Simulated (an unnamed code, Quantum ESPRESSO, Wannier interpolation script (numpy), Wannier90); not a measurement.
**HfRu: intrinsic spin Hall effect**

Aim: the intrinsic spin Hall conductivity of HfRu and its change with filling.

Method: PBE, plane waves, spinors with spin–orbit coupling; Wannier interpolation on the unnamed code's states.

## 1. The structure

Symmetry: Pm-3m, No. 221, cubic system. The conventional cell has a = 3.233 Å, b = 3.233 Å, c = 3.233 Å, α = 90.00°, β = 90.00°, γ = 90.00°. Nearest to Hf lie 8 Ru at 2.80 Å. Nearest to Ru lie 8 Hf at 2.80 Å. Farther neighbours are not listed.

The cell is taken from the Crystallography Open Database. 

## 2. SCF on spinors

Without spin–orbit coupling the spin Hall conductivity of a non-magnetic crystal vanishes, so the run uses two-component states. It also sets the energy scale for the windows of the Wannier step. A path through the zone is solved too, as a test for the model.

The input, input.yaml:

```yaml
crystal:
  lattice:
    - [3.233, 0.0, 0.0]
    - [0.0, 3.233, 0.0]
    - [0.0, 0.0, 3.233]
  atoms:
    - { symbol: Hf, position: [0.0, 0.0, 0.0] }
    - { symbol: Ru, position: [0.5, 0.5, 0.5] }
kpoints:
  mp_grid: { grid: [7, 7, 7] }
  band_path:
    path:
      - [0.0, 0.0, 0.0]
      - [0.0, 0.5, 0.0]
      - [0.5, 0.5, 0.0]
      - [0.0, 0.0, 0.0]
      - [0.5, 0.5, 0.5]
      - [0.0, 0.5, 0.0]
    npoints: 15
scf:
  occupations: { method: fermi_dirac, width: 0.05 }
  n_extra_bands: 26
  max_iter: 120
hamiltonian:
  xc: pbe
  pseudopotentials: { kind: nc_fr }
magnetization:
  noncollinear: true
  spin_orbit: true
basis:
  ecutwfc: 910.0
output:
  write_bands: true
  eigenvalues: true
checkpoint:
  write: ck
```

Launch:

```
$ dft run input.yaml --threads 2 --pin off --max-ram 6144MiB --backend cpu --events-out ev --progress --plain --runs-dir out
```

Numbers of over 12 decimals in the logs are rounded to 6 here.

What it wrote:

```text
Warning: basis.ecutwfc = 910 eV is below the records' recommended 1142.878222 eV, and the density's cutoff is lower with it unless basis.ecutrho_ratio is high enough to keep the records' density cutoff: compare with a run at a higher cutoff
scf.n_extra_bands = 26 over 28 filled bands (N_el = 28.0): the run solves 54 bands
Engine: dft, aarch64-unknown-linux-gnu
Pseudopotentials: kind: nc_fr
Pseudopotential: Hf, nc_fr, valence charge 12, recommended cutoff 789.130201 eV (normal), Hf.nc_fr.paw (PseudoDojo's, or run here from an input of PseudoDojo's: the run reads no file of this project's for it)
Pseudopotential: Ru, nc_fr, valence charge 16, recommended cutoff 1142.878222 eV (normal), Ru.nc_fr.paw (PseudoDojo's, or run here from an input of PseudoDojo's: the run reads no file of this project's for it)
Functional definition: PBE
  parameter kappa = 0.804
  parameter beta = 0.066725
  exchange = pbe_x(kappa = kappa, mu = beta*pi^2/3)
  correlation = pbe_c(beta = beta)
non-collinear run that drives no moment, with spin-orbit: no starting moment large enough to seed its density (crystal.atoms[].spin), no starting occupations that ask for one, no magnetisation constraint and no magnetic field, so the semilocal B_xc is pinned to zero
Crystal: 2 atoms, lattice volume = 33.792 Å³
Basis set: ecut = 910 eV, 2103 PW (Γ)
Bands: 54, of which v1, the nominal top of the filled ones, is band 28 counted from 1 (27 counted from 0)
Symmetry: 48 space group operations + 48 with time reversal
Magnetic group: BNS 221.93 (UNI 1595), of the structure as read, at distance tolerance 3.2e-5 Å
k-points: 20 of 343
Projection manifold: j_resolved (fully-relativistic pseudo-atomic orbitals)
Non-local potential: Hf, projectors of the file, l = 0: 2, l = 1: 4, l = 2: 4, l = 3: 4
Non-local potential: Ru, projectors of the file, l = 0: 2, l = 1: 4, l = 2: 4
Initial density: superposition of atomic densities (chi_scale 0.1, normalization cell, long waves kept (reshape's long-wave potential 0.00 eV rms))
Initial wavefunctions: pseudopotential atomic-orbital guess
Functional: x = pbe(κ = 0.804, μ = 0.219515), c = pbe(β = 0.066725)
SCF iter   1: F=—  HF=-4294.511417 eV  |F-HF|=—  |Δ(HF+E_count)|=         —  Δρ=2.40e-1  dr2=3.07e1  dr2_m=0.00e0 (ungated)  ethr=3.10e-3  |M|=0.00e0 ∫|m|=0.00e0 μB  |m|>n=0.0e0 m-floor=0.0e0 τ_xc=0.0e0  β_m=0.30  ⟨swp⟩=7.3  Hψ=2976  notcnv=0  defer=232
preconditioner: auto → none  [insulator: Δε(μ)=0.118 eV  Ē_g=12.438 eV  σ=0.050 eV  W_gap=0.53  n_scr=6 (ndim 8)  ℏωp=22.1 eV  f_vac=0.000  D(μ)=1.24/eV (n_scr^D=6)  ε∞_Penn≈4.2]
SCF iter   2: F=—  HF=-4294.786370 eV  |F-HF|=—  |Δ(HF+E_count)|=   2.75e-1  Δρ=2.07e-1  dr2=2.53e1  dr2_m=0.00e0 (ungated)  ethr=3.10e-3  |M|=0.00e0 ∫|m|=0.00e0 μB  |m|>n=0.0e0 m-floor=0.0e0 τ_xc=0.0e0  β_m=0.23  ⟨swp⟩=4.1  Hψ=1135  notcnv=0  defer=370
SCF iter   3: F=—  HF=-4290.546403 eV  |F-HF|=—  |Δ(HF+E_count)|=    4.24e0  Δρ=4.15e-2  dr2=5.26e-1  dr2_m=0.00e0 (ungated)  ethr=3.10e-3  |M|=0.00e0 ∫|m|=0.00e0 μB  |m|>n=0.0e0 m-floor=0.0e0 τ_xc=0.0e0  β_m=0.37  ⟨swp⟩=2.9  Hψ=1028  notcnv=0  defer=370
SCF iter   4: F=—  HF=-4290.444680 eV  |F-HF|=—  |Δ(HF+E_count)|=   1.02e-1  Δρ=2.65e-2  dr2=1.89e-1  dr2_m=0.00e0 (ungated)  ethr=1.88e-3  |M|=0.00e0 ∫|m|=0.00e0 μB  |m|>n=0.0e0 m-floor=0.0e0 τ_xc=0.0e0  β_m=0.41  ⟨swp⟩=2.2  Hψ=704  notcnv=0  defer=362
SCF iter   5: F=—  HF=-4290.464142 eV  |F-HF|=—  |Δ(HF+E_count)|=   1.95e-2  Δρ=1.87e-2  dr2=2.45e-1  dr2_m=0.00e0 (ungated)  ethr=6.75e-4  |M|=0.00e0 ∫|m|=0.00e0 μB  |m|>n=0.0e0 m-floor=0.0e0 τ_xc=0.0e0  β_m=0.62  ⟨swp⟩=3.0  Hψ=560  notcnv=0  defer=362
SCF iter   6: F=—  HF=-4290.439468 eV  |F-HF|=—  |Δ(HF+E_count)|=   2.47e-2  Δρ=1.13e-2  dr2=8.25e-2  dr2_m=0.00e0 (ungated)  ethr=6.75e-4  |M|=0.00e0 ∫|m|=0.00e0 μB  |m|>n=0.0e0 m-floor=0.0e0 τ_xc=0.0e0  β_m=0.81  ⟨swp⟩=1.0  Hψ=359  notcnv=0  defer=362
SCF iter   7: F=—  HF=-4290.423537 eV  |F-HF|=—  |Δ(HF+E_count)|=   1.59e-2  Δρ=2.20e-3  dr2=2.65e-3  dr2_m=0.00e0 (ungated)  ethr=2.95e-4  |M|=0.00e0 ∫|m|=0.00e0 μB  |m|>n=0.0e0 m-floor=0.0e0 τ_xc=0.0e0  β_m=0.88  ⟨swp⟩=2.2  Hψ=497  notcnv=0  defer=362
SCF iter   8: F=—  HF=-4290.423041 eV  |F-HF|=—  |Δ(HF+E_count)|=   4.96e-4  Δρ=4.57e-4  dr2=1.36e-4  dr2_m=0.00e0 (ungated)  ethr=9.45e-6  |M|=0.00e0 ∫|m|=0.00e0 μB  |m|>n=0.0e0 m-floor=0.0e0 τ_xc=0.0e0  β_m=0.91  ⟨swp⟩=1.9  Hψ=477  notcnv=0  defer=362
SCF iter   9: F=—  HF=-4290.423011 eV  |F-HF|=—  |Δ(HF+E_count)|=   3.00e-5  Δρ=2.94e-5  dr2=1.35e-7  dr2_m=0.00e0 (ungated)  ethr=4.86e-7  |M|=0.00e0 ∫|m|=0.00e0 μB  |m|>n=0.0e0 m-floor=0.0e0 τ_xc=0.0e0  β_m=0.92  ⟨swp⟩=2.4  Hψ=546  notcnv=0  defer=362
SCF iter  10: F=—  HF=-4290.423186 eV  |F-HF|=—  |Δ(HF+E_count)|=   1.75e-4  Δρ=6.38e-6  dr2=2.12e-8  dr2_m=0.00e0 (ungated)  ethr=3.57e-10  |M|=0.00e0 ∫|m|=0.00e0 μB  |m|>n=0.0e0 m-floor=0.0e0 τ_xc=0.0e0  β_m=0.91  ⟨swp⟩=13.5  Hψ=3594  notcnv=0
SCF iter  11: F=-4290.423186 eV  HF=-4290.423186 eV  |F-HF|=4.99e-10  |Δ(HF+E_count)|=   2.42e-9  Δρ=1.29e-6  dr2=5.91e-10  dr2_m=0.00e0 (ungated)  ethr=7.58e-11  |M|=0.00e0 ∫|m|=0.00e0 μB  |m|>n=0.0e0 m-floor=0.0e0 τ_xc=0.0e0  ⟨swp⟩=1.2  Hψ=1012  notcnv=0
SCF 1 converged in 11 iterations: F = -4290.423186 eV  dr2 = 5.91e-10
NSCF: frozen V_eff on 76 k-points
SCF converged after 11 iterations
Magnetization: |M| = 0.0000 μB,  M = (+0.0000, +0.0000, +0.0000) μB
Absolute magnetization: 0.0000 μB (∫|m|)
  site 0: m = (+0.0000, +0.0000, +0.0000) μB, |m| = 0.0000 μB  (R = 1.15 Å)
  site 1: m = (+0.0000, +0.0000, +0.0000) μB, |m| = 0.0000 μB  (R = 1.15 Å)
Free energy (F): -4290.423186 eV
Harris-Foulkes:  -4290.423186 eV  (|F-HF|=4.99e-10)
Internal energy: -4290.419264 eV  (E = F + TS)
E sigma→0 (E₀):  -4290.421225 eV
Entropy (-TS):   -0.003921 eV (-1.961 meV/atom)
Fermi energy:    19.380477 eV
--- Per-component energies (eV) ---
  E_band       = -204.402470
  E_kinetic    = 1286.166354
  E_local      = -2440.769167  (includes V_loc(G=0)·N_el)
  E_nonlocal   = 283.132129
  E_hartree    = 649.495386
  E_xc         = -855.219856
  E_vxc        = -631.921636  (∫ρ·V_xc dr)
  E_ewald      = -3213.224110
  E_smearing   = -0.003921  (= −TS)
  E_closure    = 0.000000  (closes the sum)
  Σ components = -4290.423186   (vs F -4290.423186, Δ=0.00e0)
--- Band table (eV; the first three rows and the last of 20) ---
  k-point 0: bands = [... 24 lower, 17.6551, 17.6551, 17.8789, 17.8789, 21.4771, 21.4771, 21.4771, 21.4771, ... 22 higher]
  k-point 1: bands = [... 24 lower, 17.6927, 17.6927, 17.9167, 17.9167, 20.9907, 20.9907, 21.6199, 21.6199, ... 22 higher]
  k-point 2: bands = [... 24 lower, 17.6837, 17.6837, 18.1588, 18.1588, 19.8360, 19.8360, 21.5637, 21.5637, ... 22 higher]
  k-point 19: bands = [... 24 lower, 17.4917, 17.4917, 17.4959, 17.4959, 19.7355, 19.7355, 19.7581, 19.7581, ... 22 higher]
```

Wall time 28 s (2 threads of Arm Neoverse V2, shared host); peak memory 0.62 GiB; 57 s of CPU time.

Read from the output:

| Quantity | Value |
| --- | --- |
| Fermi energy | 19.38 eV |

The run, held to time reversal, converged; its Fermi energy lies at 19.38 eV on this program's zero.

The cutoff lies under the one recommended for these potentials, to save time; total energies need not be converged at it.

## 3. Wannier functions

Hall sums need up to millions of k-points, far too many to solve directly. Wannier functions carry the Hamiltonian from a coarse mesh to any point. States in the frozen window are kept exactly on the mesh, and the wide outer window gives the s and p orbitals states to project on.

Trial orbitals: Hf 6s, Hf 6p, Hf 5d, Ru 5s, Ru 5p and Ru 4d (36 spinor functions). The windows are counted from the Fermi energy of the run before: outer to 37.8 eV above it, frozen to 3.0 eV.

input.yaml, the sections that differ from step 2:

```yaml
kpoints:
  mp_grid: { grid: [7, 7, 7] }
checkpoint:
  read: ck
  post_process_only: true
output:
  wannier:
    kmesh: [4, 4, 4]
    projections:
      - { species: Hf, l: s, shell: 6 }
      - { species: Hf, l: p, shell: 6 }
      - { species: Hf, l: d, shell: 5 }
      - { species: Ru, l: s, shell: 5 }
      - { species: Ru, l: p, shell: 5 }
      - { species: Ru, l: d, shell: 4 }
    seedname: w
    disentanglement: { window: [11.35, 57.16], frozen_window: [11.35, 22.38] }
# crystal, scf, hamiltonian, magnetization, basis: as in step 2
```

What it wrote:

```text
[...]
Hf: the file doesn't list 6p, so it is added from the neutral free atom
Ru: the file doesn't list 5p, so it is added from the neutral free atom
[...]
Crystal: 2 atoms, lattice volume = 33.792 Å³
Basis set: ecut = 910 eV, 2103 PW (Γ)
Bands: 54, of which v1, the nominal top of the filled ones, is band 28 counted from 1 (27 counted from 0)
Symmetry: 48 space group operations + 48 with time reversal
[...]
k-points: 20 of 343
Projection manifold: j_resolved (fully-relativistic pseudo-atomic orbitals)
[...]
Stability of the state it starts from, as read at its close in the noncollinear treatment: not read negative (Ritz values of 1 − χ₀K, real part plus size of imaginary part, from 0.87 to 1.2, by its mixing steps under the symmetry group of the SCF that read it)
[...]
NSCF: frozen V_eff on 20 k-points
SCF 1: post-processed at a frozen density
[...]
WARN: eigensolver did not converge (k=6): 2 band(s) unlocked after 20 sweeps at ethr=1.83e-12 eV (storage-precision floor; scheduled 1.00e-12 eV) (lowest unlocked band 52, counted from 0; max residual 3.08e-2 eV among the unlocked bands, 3.08e-2 eV over every band; other slots of this pass that fall short are told together in one closing line; warning suppressed until the next SCF loop or pass starts)
WARN: eigensolver did not converge in 3 slots of this pass, the one above among them; of largest residual over every band (k=6): 2 band(s) unlocked (lowest unlocked band 52, counted from 0; max residual 3.08e-2 eV among the unlocked bands, 3.08e-2 eV over every band); of lowest unlocked band (k=6): band 52
the Wannier pass solved 12 of the 64 points of its mesh, and has the states at the others by symmetry: states obtained by the crystal's operations at points that were solved too leave a residual of 6.00e-13 eV (read by the count's bands and the next), within 5.56e-6 eV
[...]
post-processed at a frozen density (a non-self-consistent diagonalisation pass)
Frozen density: held to its close (this run's Kohn–Sham map moves it by 0.990 times the closing residual that it is held to, a close tighter than 2.5e-8 e/Å³ being held as that figure; up to 4 times is held)
Magnetization: |M| = 0.0000 μB,  M = (+0.0000, +0.0000, +0.0000) μB
Absolute magnetization: 0.0000 μB (∫|m|)
  site 0: m = (+0.0000, +0.0000, +0.0000) μB, |m| = 0.0000 μB  (R = 1.15 Å)
  site 1: m = (+0.0000, +0.0000, +0.0000) μB, |m| = 0.0000 μB  (R = 1.15 Å)
Free energy (F): -4290.423186 eV
[...]
Internal energy: -4290.419264 eV  (E = F + TS)
E sigma→0 (E₀):  -4290.421225 eV
Entropy (-TS):   -0.003921 eV (-1.961 meV/atom)
Fermi energy:    19.380477 eV
[...]
--- Band table (eV; the first three rows and the last of 20) ---
  k-point 0: bands = [... 24 lower, 17.6551, 17.6551, 17.8789, 17.8789, 21.4771, 21.4771, 21.4771, 21.4771, ... 22 higher]
  k-point 1: bands = [... 24 lower, 17.6927, 17.6927, 17.9167, 17.9167, 20.9907, 20.9907, 21.6199, 21.6199, ... 22 higher]
  k-point 2: bands = [... 24 lower, 17.6837, 17.6837, 18.1588, 18.1588, 19.8360, 19.8360, 21.5637, 21.5637, ... 22 higher]
  k-point 19: bands = [... 24 lower, 17.4917, 17.4917, 17.4959, 17.4959, 19.7355, 19.7355, 19.7581, 19.7581, ... 22 higher]
```

Run time: 65 s. Hardware: 2 threads; peak memory 0.94 GiB.

The run warns that some states missed the solver's threshold; the test on the path below shows whether that reached the model.

The run wrote the overlaps, projections and energies for the next step.

(Part 1 of 2 ends here.)

[Logs and program files are shortened in this print: banners, set-up blocks, solver, clock and traceback lines can be left out without a mark of their own.]

[Logs are printed without paths, hosts, clocks, repeated set-up lines and the standing remarks that a program may print on its own settings, such as how far it seeks lower states.]

[Hosts, paths, dates, database ids (printed as entryN), source tags and the programs' standing remarks are cut or masked in the printed files.]

[Where a cell is said to come from a database of computed structures, the database is the Materials Project.]

[Lattice constants of own cells that a recipe calls measured were typed without a cited source.]

[This study's Quantum ESPRESSO runs used version 7.5.]
